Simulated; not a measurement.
**GdMg2: exchange against doping, a fit and a prediction**

One exchange coupling of GdMg2 was computed for several values of added charge. Fit a simple law to all rows but one, and predict the row left out.

Method: PBEsol with U = 6 eV on Gd f; plane-wave spin-polarised DFT, collinear, default PAW files, exchange couplings from one run's states.

## (1) The structure

The structure is cubic, space group Fd-3m (No. 227). The conventional cell has a = 8.550 Å, b = 8.550 Å, c = 8.550 Å, α = 90.00°, β = 90.00°, γ = 90.00°. Gd has 12 Mg at 3.54 Å and 4 Gd at 3.70 Å nearest. Mg has 6 Mg at 3.02 Å and 6 Gd at 3.54 Å nearest. Farther neighbours are not listed.

## (2) The reference run

Contents of input.yaml:

```yaml
crystal:
  lattice:
    - [0.0, 4.275, 4.275]
    - [4.275, 0.0, 4.275]
    - [4.275, 4.275, 0.0]
  atoms:
    - { symbol: Gd, position: [0.0, 0.0, 0.0], spin: 7.5 }
    - { symbol: Gd, position: [0.25, 0.25, 0.25], spin: 7.5 }
    - { symbol: Mg, position: [0.625, 0.625, 0.625] }
    - { symbol: Mg, position: [0.125, 0.625, 0.625] }
    - { symbol: Mg, position: [0.625, 0.625, 0.125] }
    - { symbol: Mg, position: [0.625, 0.125, 0.625] }
magnetization:
  spin_polarized: true
kpoints:
  mp_grid: { grid: [8, 8, 8] }
  band_path:
    path:
      - [0.0, 0.0, 0.0]
      - [0.5, 0.0, 0.5]
      - [0.625, 0.25, 0.625]
      - [0.375, 0.375, 0.75]
      - [0.0, 0.0, 0.0]
      - [0.5, 0.5, 0.5]
      - [0.5, 0.25, 0.75]
    npoints: 11
hamiltonian:
  xc: pbesol
  hubbard:
    sites: [{ species: Gd, l: f, u_eff: 6.0 }]
    projectors: ortho-atomic
scf:
  occupations: { method: fermi_dirac, width: 0.1 }
  lower_state_search: "off"
output:
  write_bands: true
  eigenstates:
    nscf_kmesh: { grid: [8, 8, 8] }
    top_band: c114
    exchange_couplings: { magnetic: [{ species: Gd }] }
checkpoint:
  read: ground.run
```

Started as:

```console
$ dft run input.yaml --threads 4 --pin off --max-ram 8192MiB --backend cpu --events-out ev --progress --plain --runs-dir out
```

Numbers of over 12 decimals in the logs are rounded to 6 here.

Output:

```text
[...]
k-point 1 ↑: bands = [... 34 lower, -0.1230, -0.1204, -0.1204, -0.1203, 2.1334, 6.4180, 6.8979, 6.8979, ... 13 higher]
  k-point 2 ↑: bands = [... 34 lower, -0.1234, -0.1218, -0.1218, -0.1206, 2.4608, 5.4551, 6.6252, 6.6252, ... 13 higher]
  k-point 28 ↓: bands = [... 34 lower, 10.3400, 10.3400, 10.8727, 10.8727, 11.0988, 11.0988, 11.1386, 11.1386, ... 13 higher]
Occupation matrices written to <dir>
[key lines of the parts left out:]
SCF converged after 2 iterations
Magnetization: 16.1930 μB (46.0965 up, 29.9035 down)
Free energy (F): -26104.495125 eV
Fermi energy:    8.290446 eV
```

Run time: 11 min. Hardware: 4 threads of Arm Neoverse V1, shared host; peak memory 3.1 GiB.

The state is ferromagnetic, the couplings are taken by the formula for constrained moments, and E = −Σ J_ij e_i·e_j over ordered pairs of unit vectors. The series follows the Gd–Gd pairs at 3.70 Å that are the strongest in this run. The other runs add or remove electrons against a uniform background charge and converge the same order anew.

## (3) The series

| added electrons n (a cell) | J (meV) | mean-field temperature (K) | largest moment (μB) | cheapest rotation on the mesh | gap |
| --- | --- | --- | --- | --- | --- |
| -0.5 | 6.081 | 183 | 7.48 | negative | none |
| -0.2 | ? | ? | ? | ? | ? |
| 0 | 7.49 | 228 | 7.53 | not negative | none |
| +0.2 | 7.988 | 245 | 7.54 | not negative | none |

The cheapest rotation is the lowest energy of a small turn of the moments; a negative one marks a state that is not the lowest by its couplings. Wanted: J at added electrons n = -0.2.

## (4) The fit

J follows the band filling; over a short range a straight line is the first thing to try: |J| = a + b n.

| x = n | y = \|J\| | x − x̄ | y − ȳ | fit |
| --- | --- | --- | --- | --- |
| -0.5 | 6.081 | -0.4 | -1.11 | 6.089 |
| 0 | 7.49 | 0.100 | 0.304 | 7.461 |
| 0.2 | 7.988 | 0.3 | 0.802 | 8.009 |

With x̄ = -0.1000 and ȳ = 7.186, least squares gives b = Σ(x − x̄)(y − ȳ)/Σ(x − x̄)² = 2.742 and a = ȳ − b x̄ = 7.461. At x = -0.2 the line gives y = 6.912, so J = 6.91 meV.

## (5) Outcome

```json
{
  "J predicted by the fit": "6.91 meV",
  "J of the withheld run": "6.95 meV",
  "mean-field temperature of the withheld run": "210 K",
  "largest moment of the withheld run": "7.51 μB",
  "its cheapest rotation and gap": "not negative, none"
}
```

The fit predicts 6.91 meV, and the withheld run gave 6.95 meV: a miss of under 1 %. The line holds the rows used within 1 % of J. The size of J changes by 2.7 meV for each added electron a cell. In 2 of the 4 runs the program gave no Tyablikov temperature (state not lowest and unstable interpolation). Where the cheapest rotation is negative the state is not the lowest by its own couplings, or nearly so, and the mean-field temperature can be that of another order; the fit is made on J alone.

Caveats: Doping is by a uniform background charge. Couplings of f moments are uncertain: rigid ones can be several times the constrained ones, and both can miss. Temperatures are mean-field values for classical spins, which lie above the model's own transition. Against total energies, these couplings put the other orders at 18 meV («antiferro q=(0,0,1/2) +−+−», self-consistent 9.4), 29 meV («antiferro q=(0,1/2,1/2) +−+−», self-consistent 27) and 68 meV («antiferro +−», self-consistent 64) a magnetic atom above «ferro ++» (free energies at a smearing of 0.1 eV; pairs out to 10.5 Å, the last 1 Å of which moves the sums by up to 2.1 meV; q in fractions of the reciprocal vectors of the smallest cell). The cell is a database entry; whether it is the phase that this substance takes at low temperature was not checked, so the results belong to this structure alone. The program's own search for lower states was off in the run that this rests on. The 4f shell is half filled, so it carries no orbital moment to first order.

[Logs and program files are shortened in this print: banners, set-up blocks, solver, clock and traceback lines can be left out without a mark of their own.]

[Logs are printed without paths, hosts, clocks, repeated set-up lines and the standing remarks that a program may print on its own settings, such as how far it seeks lower states.]

[Hosts, paths, dates, database ids (printed as entryN), source tags and the programs' standing remarks are cut or masked in the printed files.]

[Where a cell is said to come from a database of computed structures, the database is the Materials Project.]
